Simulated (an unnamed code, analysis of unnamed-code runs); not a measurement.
## V_F under the (111) surface of BaF2: energy against depth

How does the energy of V_F change with depth under the (111) face of BaF2? Model: a cell of 36 host atoms with 1 F taken out, a symmetric slab with vacuum.

Main program and level: unnamed code; plane-wave PAW DFT, PBE; a slab with vacuum, neutral defects.

## (1) The structure

The cell holds 35 atoms: 12 Ba and 23 F. Cell: a = 8.805 Å, b = 8.805 Å, c = 22.000 Å, α = 90.0°, β = 90.0°, γ = 120.0°. It derives from BaF2 (space group Fm-3m), repeated 2×2×1. Vacuum lies along c. Nearest the centre at fractional (0.168, 0.334, 0.701): Ba9 at 2.67 Å, Ba1 at 2.67 Å, Ba27 at 2.67 Å, F5 at 3.08 Å, F13 at 3.08 Å, F22 at 3.08 Å, F16 at 4.32 Å, F34 at 4.32 Å.

As a file:

```xyz
35
Lattice="8.8045 0.0000 0.0000 -4.4023 7.6249 0.0000 0.0000 0.0000 22.0000" Properties=species:S:1:pos:R:3
Ba    0.0070    0.0014   14.5978
Ba    0.0074    2.5430    7.4015
Ba    2.2084    1.2722   10.9996
F     0.0073    2.5429   10.0720
F     2.2081    1.2721   13.6766
F     0.0076    0.0013    6.5755
F     2.2088    1.2723    8.3225
F     0.0070    0.0015   11.9276
Ba   -2.1937    3.8138   14.5975
Ba   -2.1933    6.3555    7.4015
Ba    0.0077    5.0848   10.9995
F    -2.1938    6.3556   10.0721
F     0.0071    5.0850   13.6768
F    -2.1937    3.8138    6.5746
F     0.0075    5.0845    8.3230
F    -2.1934    3.8137   11.9274
F    -2.1943    6.3553   15.4240
Ba    4.4093    0.0015   14.5979
Ba    4.4098    2.5428    7.4014
Ba    6.6108    1.2721   10.9996
F     4.4093    2.5430   10.0725
F     6.6102    1.2720   13.6768
F     4.4105    0.0010    6.5753
F     6.6108    1.2722    8.3231
F     4.4094    0.0014   11.9273
F     4.4092    2.5434   15.4238
Ba    2.2084    3.8141   14.5976
Ba    2.2091    6.3552    7.4016
Ba    4.4100    5.0845   10.9995
F     2.2088    6.3553   10.0723
F     4.4093    5.0848   13.6765
F     2.2088    3.8138    6.5753
F     4.4101    5.0844    8.3229
F     2.2081    3.8140   11.9276
F     2.2079    6.3555   15.4245
```

The cell's shortest repeat is 8.8 Å.

## (2) The clean slab

The slab is cut stoichiometric, symmetric and without a dipole, at the in-plane lattice of the database's bulk structure, and all its atoms relax. Miller indices refer to pymatgen's conventional standard cell, whose axes can be ordered otherwise than in the space-group symbol.

slab/input.yaml

```yaml
crystal:
  lattice:
    - [4.402256, 0.0, 0.0]
    - [-2.201128, 3.812466, 0.0]
    - [0.0, 0.0, 22.0]
  atoms:
    - { symbol: Ba, position: [0.0, 0.0, 0.6633831] }
    - { symbol: Ba, position: [0.3333333, 0.6666667, 0.3366169] }
    - { symbol: Ba, position: [0.6666667, 0.3333333, 0.5] }
    - { symbol: F, position: [0.3333333, 0.6666667, 0.4591542] }
    - { symbol: F, position: [0.6666667, 0.3333333, 0.6225373] }
    - { symbol: F, position: [0.0, 0.0, 0.2957712] }
    - { symbol: F, position: [0.6666667, 0.3333333, 0.3774627] }
    - { symbol: F, position: [0.0, 0.0, 0.5408458] }
    - { symbol: F, position: [0.3333333, 0.6666667, 0.7042288] }
basis:
  ecutwfc: 420
  xc_grid: 2
hamiltonian:
  xc: pbe
kpoints:
  mp_grid: { grid: [4, 4, 1] }
scf:
  occupations: { method: fermi_dirac, width: 0.01 }
  max_iter: 80
relax:
  f_tol: 0.01
  max_steps: 100
  random_displacement: { amplitude: 0.03, seed: 9562 }
output:
  forces: true
  eigenvalues: true
```

Launch:

```console
dft run input.yaml --threads 4 --pin off --max-ram 15073MiB --backend cpu --events-out ev --progress --plain --runs-dir out
```

Numbers of over 12 decimals in the logs are rounded to 6 here.

The program printed:

```text
[... repeated set-up lines and file paths are left out, and long positions are rounded to six places ...]
The last accepted step is kept in <dir> (removed where the run ends without a failure and the disk answers)
Engine: dft, aarch64-unknown-linux-gnu
Pseudopotentials: kind: paw
Pseudopotential: Ba, paw, valence charge 10, recommended cutoff 420 eV (normal), Ba.paw
Pseudopotential: F, paw, valence charge 7, recommended cutoff 420 eV (normal), F.paw
Functional definition: PBE
  parameter kappa = 0.804
  parameter beta = 0.066725
  exchange = pbe_x(kappa = kappa, mu = beta*pi^2/3)
  correlation = pbe_c(beta = beta)
Crystal: 9 atoms, lattice volume = 369.236 Å³
Basis set: ecut = 420 eV, 7255 PW (Γ), exchange–correlation on 60×60×300 points (8 copies of the dense FFT grid, shifted against one another)
Bands: 45, of which v1, the nominal top of the filled ones, is band 36 counted from 1 (35 counted from 0)
Symmetry: 1 space group operations
k-points: 10 of 16 (time reversal used)
Non-local potential: Ba, projectors of the file, l = 0: 3, l = 1: 2, l = 2: 2, l = 3: 2
Non-local potential: F, projectors of the file, l = 0: 2, l = 1: 2, l = 2: 1
PAW form: soft (Blöchl's): semilocal exchange-correlation on the pseudo side does not see the compensation charge
PAW one-centre angular grid: Ba, 194 points (default); XC on 64 Gauss nodes
PAW one-centre angular grid: F, 110 points (default); XC on 64 Gauss nodes
Initial density: superposition of atomic densities (neutral atoms: chi_scale 0, normalization atom), corrected by the library's trained network
Initial wavefunctions: pseudopotential atomic-orbital guess
Functional: x = pbe(κ = 0.804, μ = 0.219515), c = pbe(β = 0.066725)
SCF iter   1: F=—  HF=-22716.617806 eV  |F-HF|=—  |Δ(HF+E_count)|=         —  Δρ=8.63e-4  dr2=2.96e-3  ethr=1.77e-3  ⟨swp⟩=12.2  Hψ=2670  notcnv=0  defer=1
preconditioner: auto → Resta (q_TF=auto, 2.078 Å⁻¹)  ε∞=2.1  [insulator: Δε(μ)=6.203 eV  Ē_g=15.821 eV  σ=0.010 eV  W_gap=1.00  n_scr=68 (ndim 8)  ℏωp=16.4 eV  f_vac=0.524  D(μ)=0.00/eV (n_scr^D=0)  ε∞_Penn≈2.1  vacuum switching on, ρ_ref=1.8e-2 e/Å³]
SCF iter   2: F=—  HF=-22716.622911 eV  |F-HF|=—  |Δ(HF+E_count)|=   5.11e-3  Δρ=1.02e-3  dr2=2.68e-3  ethr=4.12e-6  ⟨swp⟩=4.0  Hψ=1114  notcnv=0  defer=40
SCF iter   3: F=—  HF=-22716.622531 eV  |F-HF|=—  |Δ(HF+E_count)|=   3.80e-4  Δρ=3.11e-4  dr2=3.75e-4  ethr=3.72e-6  ⟨swp⟩=2.1  Hψ=641  notcnv=0  defer=40
SCF iter   4: F=—  HF=-22716.623357 eV  |F-HF|=—  |Δ(HF+E_count)|=   8.27e-4  Δρ=2.43e-4  dr2=1.78e-4  ethr=5.21e-7  ⟨swp⟩=4.0  Hψ=861  notcnv=0  defer=40
SCF iter   5: F=—  HF=-22716.623332 eV  |F-HF|=—  |Δ(HF+E_count)|=   2.49e-5  Δρ=1.10e-4  dr2=3.88e-5  ethr=2.47e-7  ⟨swp⟩=2.3  Hψ=670  notcnv=0  defer=40
[...]
relax step   2: F+E_penalty+E_count = -22716.43409399 eV  Δ(F+E_penalty+E_count) = +1.892e-1 eV  max|allowed force component| = 1.444e0 eV/Å  Δτ_max = 0.1954 Å  (7 SCF iters, dr2 threshold 1.13e-5 eV, rejected (line search))
[...]
relax step   5: F+E_penalty+E_count = -22716.66138625 eV  Δ(F+E_penalty+E_count) = -3.041e-3 eV  max|allowed force component| = 5.299e-3 eV/Å  Δτ_max = 0.0236 Å  (6 SCF iters, dr2 threshold 1.06e-6 eV, accepted)
[...]
relax step   6: F+E_penalty+E_count = -22716.66138628 eV  Δ(F+E_penalty+E_count) = -2.204e-8 eV  max|allowed force component| = 5.299e-3 eV/Å  Δτ_max = 0.0000 Å  (2 SCF iters, accepted)
SCF converged after 2 iterations
Free energy (F): -22716.661386 eV
Harris-Foulkes:  -22716.661386 eV  (|F-HF|=1.09e-8)
Internal energy: -22716.661386 eV  (E = F + TS)
E sigma→0 (E₀):  -22716.661386 eV
Fermi energy:    0.948710 eV
--- Per-component energies (eV) ---
  E_band       = -694.025265
  E_kinetic    = 1747.619328
  E_local      = -32893.482962  (includes V_loc(G=0)·N_el)
  E_nonlocal   = 610.138562
  E_hartree    = 15685.915499
  E_xc         = -989.052242
  E_vxc        = -1027.888864  (∫ρ·V_xc dr)
  E_paw        = -16879.326738  (= ΣΔE_a)
  E_vpaw       = -502.256765  (= ΣTr[D̂ρ^β])
  E_aug_tail   = 0.012355  (compensation charges beyond the density's cutoff)
  E_ewald      = 10001.514813
  E_smearing   = -0.000000  (= −TS)
  E_closure    = -0.000000  (closes the sum)
  Σ components = -22716.661386   (vs F -22716.661386, Δ=0.00e0)
--- Forces (eV/Å), atoms counted from 1 ---
  atom   1  Ba     0.00012032    -0.00047193     0.00043496
  atom   2  Ba    -0.00022333    -0.00021602    -0.00008659
  atom   3  Ba     0.00095902    -0.00068641     0.00013595
  atom   4  F     -0.00034627     0.00025244    -0.00115817
  atom   5  F      0.00015839     0.00043549     0.00501650
  atom   6  F     -0.00009886     0.00027776    -0.00362650
  atom   7  F     -0.00010460    -0.00007396    -0.00529888
  atom   8  F     -0.00049416     0.00024325     0.00095056
  atom   9  F      0.00002936     0.00023926     0.00363237
  max |Σ_I F_I| component: 1.79e-7 eV/Å
--- Band table (eV; the first three rows and the last of 10) ---
  k-point 0: bands = ["-25.4384", "-25.4035", "-25.2597", "-21.4713", [... 37 left out ...] "6.7696", "6.7816", "6.7817", "6.7920"]
  k-point 1: bands = ["-25.3632", "-25.3408", "-25.2075", "-21.4856", [... 37 left out ...] "6.4690", "6.7951", "6.8169", "7.0107"]
  [... further k-points left out ...]
--- Relaxed structure (6 steps of the walk, 5 accepted, 0 SCFs on fresh bases) ---
  F+E_penalty+E_count = -22716.66138628 eV   max|allowed force component| = 5.299e-3 eV/Å
  atoms:
    - { symbol: Ba, position: [0.001754, 0.000350, 0.663380] }
    - { symbol: Ba, position: [0.335307, 0.667051, 0.336590] }
    - { symbol: Ba, position: [0.668486, 0.333747, 0.499986] }
    - { symbol: F, position: [0.335213, 0.667031, 0.457886] }
    - { symbol: F, position: [0.668396, 0.333628, 0.621515] }
    - { symbol: F, position: [0.001960, 0.000350, 0.299132] }
    - { symbol: F, position: [0.668621, 0.333712, 0.378458] }
    - { symbol: F, position: [0.001844, 0.000352, 0.542087] }
    - { symbol: F, position: [0.335061, 0.666968, 0.700838] }
```

Run time: 25 s. Hardware: 4 threads of Arm Neoverse V1, shared host; peak memory 0.73 GiB; 96 s of CPU time.

Step by step:

```csv
step,energy less that of the first step (eV),largest force component (eV/Å)
1,0.0000,0.4251
2,0.1892,1.4444
3,-0.0207,0.3027
4,-0.0350,0.0994
5,-0.0381,0.0053
6,-0.0381,0.0053
```

Relaxation step 2 was tried and not accepted.

The atoms that moved most (Å, from the sites as typed, ahead of the random displacement, the mean shift of all atoms taken out):

```csv
atom,dx,dy,dz,length
F9,0.000,0.000,-0.074,0.074
F6,0.000,0.000,0.074,0.074
F8,0.000,0.000,0.028,0.028
F4,0.000,0.000,-0.028,0.028
F7,0.000,0.000,0.022,0.022
F5,0.000,0.000,-0.022,0.022
```

With the common shift taken out, atoms move by up to 0.07 Å from the bulk-cut sites, and by up to 0.07 Å along the normal.

On a dense mesh the slab's energy differs by under 1 meV an atom, so the sampling is kept; the layers are compared at one sampling, where most of this error should cancel, which was not tested.

## (3) Does the supercell reconstruct?

The clean supercell is relaxed from displaced atoms, since a reconstruction that only the larger cell allows would otherwise be counted to the defect.

pristine.relax/input.yaml

```yaml
crystal:
  lattice:
    - [8.804512, 0.0, 0.0]
    - [-4.402256, 7.624932, 0.0]
    - [0.0, 0.0, 22.0]
  atoms:
    - { symbol: Ba, position: [0.00087692, 0.00017485, 0.66338034] }
    - { symbol: Ba, position: [0.16765328, 0.33352543, 0.3365899] }
    - { symbol: Ba, position: [0.33424277, 0.16687331, 0.49998601] }
    - { symbol: F, position: [0.16760636, 0.33351555, 0.4578863] }
[... 26 atom lines left out ...]
    - { symbol: F, position: [0.66760636, 0.83351555, 0.4578863] }
    - { symbol: F, position: [0.83419794, 0.66681401, 0.62151542] }
    - { symbol: F, position: [0.50098012, 0.50017495, 0.29913202] }
    - { symbol: F, position: [0.83431056, 0.66685616, 0.3784582] }
    - { symbol: F, position: [0.50092198, 0.50017595, 0.54208675] }
    - { symbol: F, position: [0.6675304, 0.83348377, 0.70083842] }
basis:
  ecutwfc: 420
  xc_grid: 2
hamiltonian:
  xc: pbe
kpoints:
  mp_grid: { grid: [2, 2, 1] }
scf:
  occupations: { method: fermi_dirac, width: 0.01 }
  max_iter: 80
output:
  forces: true
relax:
  f_tol: 0.015
  max_steps: 80
  random_displacement: { amplitude: 0.05, seed: 9571 }
```

The program printed:

```text
[...]
Crystal: 36 atoms, lattice volume = 1476.944 Å³
Basis set: ecut = 420 eV, 28903 PW (Γ), exchange–correlation on 120×120×300 points (8 copies of the dense FFT grid, shifted against one another)
Bands: 180, of which v1, the nominal top of the filled ones, is band 144 counted from 1 (143 counted from 0)
Symmetry: 1 space group operations
k-points: 4
[...]
SCF iter   1: F=—  HF=-90866.449581 eV  |F-HF|=—  |Δ(HF+E_count)|=         —  Δρ=8.65e-4  dr2=1.26e-2  ethr=1.77e-3  ⟨swp⟩=8.8  Hψ=3655  notcnv=0  defer=62
[...]
SCF iter   7: F=-90866.467632 eV  HF=-90866.467632 eV  |F-HF|=1.12e-7  |Δ(HF+E_count)|=   1.23e-6  Δρ=3.06e-6  dr2=1.60e-7  ethr=1.95e-9  ⟨swp⟩=4.0  Hψ=2174  notcnv=0
SCF 1 converged in 7 iterations: F = -90866.467632 eV  dr2 = 1.60e-7
[...]
- { symbol: F, position: [0.334532, 0.166277, 0.378234] }
    - { symbol: F, position: [0.001131, -0.000386, 0.542104] }
    - { symbol: F, position: [0.167805, 0.332940, 0.701018] }
    - { symbol: Ba, position: [0.001163, 0.499597, 0.663462] }
    - { symbol: Ba, position: [0.167882, 0.832933, 0.336373] }
    - { symbol: Ba, position: [0.334541, 0.666283, 0.499919] }
    - { symbol: F, position: [0.167837, 0.832955, 0.457765] }
    - { symbol: F, position: [0.334488, 0.666314, 0.621614] }
[...]
- { symbol: Ba, position: [0.501134, -0.000378, 0.663483] }
    - { symbol: Ba, position: [0.667838, 0.332901, 0.336369] }
    - { symbol: Ba, position: [0.834496, 0.166262, 0.499923] }
[...]
- { symbol: Ba, position: [0.501164, 0.499635, 0.663467] }
    - { symbol: Ba, position: [0.667885, 0.832898, 0.336378] }
    - { symbol: Ba, position: [0.834531, 0.666246, 0.499917] }
[...]
- { symbol: F, position: [0.501194, 0.499595, 0.298820] }
    - { symbol: F, position: [0.834536, 0.666235, 0.378256] }
    - { symbol: F, position: [0.501131, 0.499626, 0.542105] }
    - { symbol: F, position: [0.667762, 0.832943, 0.701054] }
[key lines of the parts left out:]
SCF converged after 6 iterations
Free energy (F): -90866.645659 eV
Fermi energy:    0.947908 eV
```

The job ended after 75 s (4 threads; peak memory 4.7 GiB).

Atoms end at most 0.01 Å from the small cell's positions, so the small cell's structure is at least a local minimum.

(Continued in part 2 of 2.)

[Logs are printed without paths, hosts, clocks, repeated set-up lines and the standing remarks that a program may print on its own settings, such as how far it seeks lower states.]

[Hosts, paths, dates, database ids (printed as entryN), source tags and the programs' standing remarks are cut or masked in the printed files.]

[Maps of the electrostatic potential energy from the unnamed code leave out the sawtooth potential of an applied field or a dipole correction, so their vacuum need not be flat.]
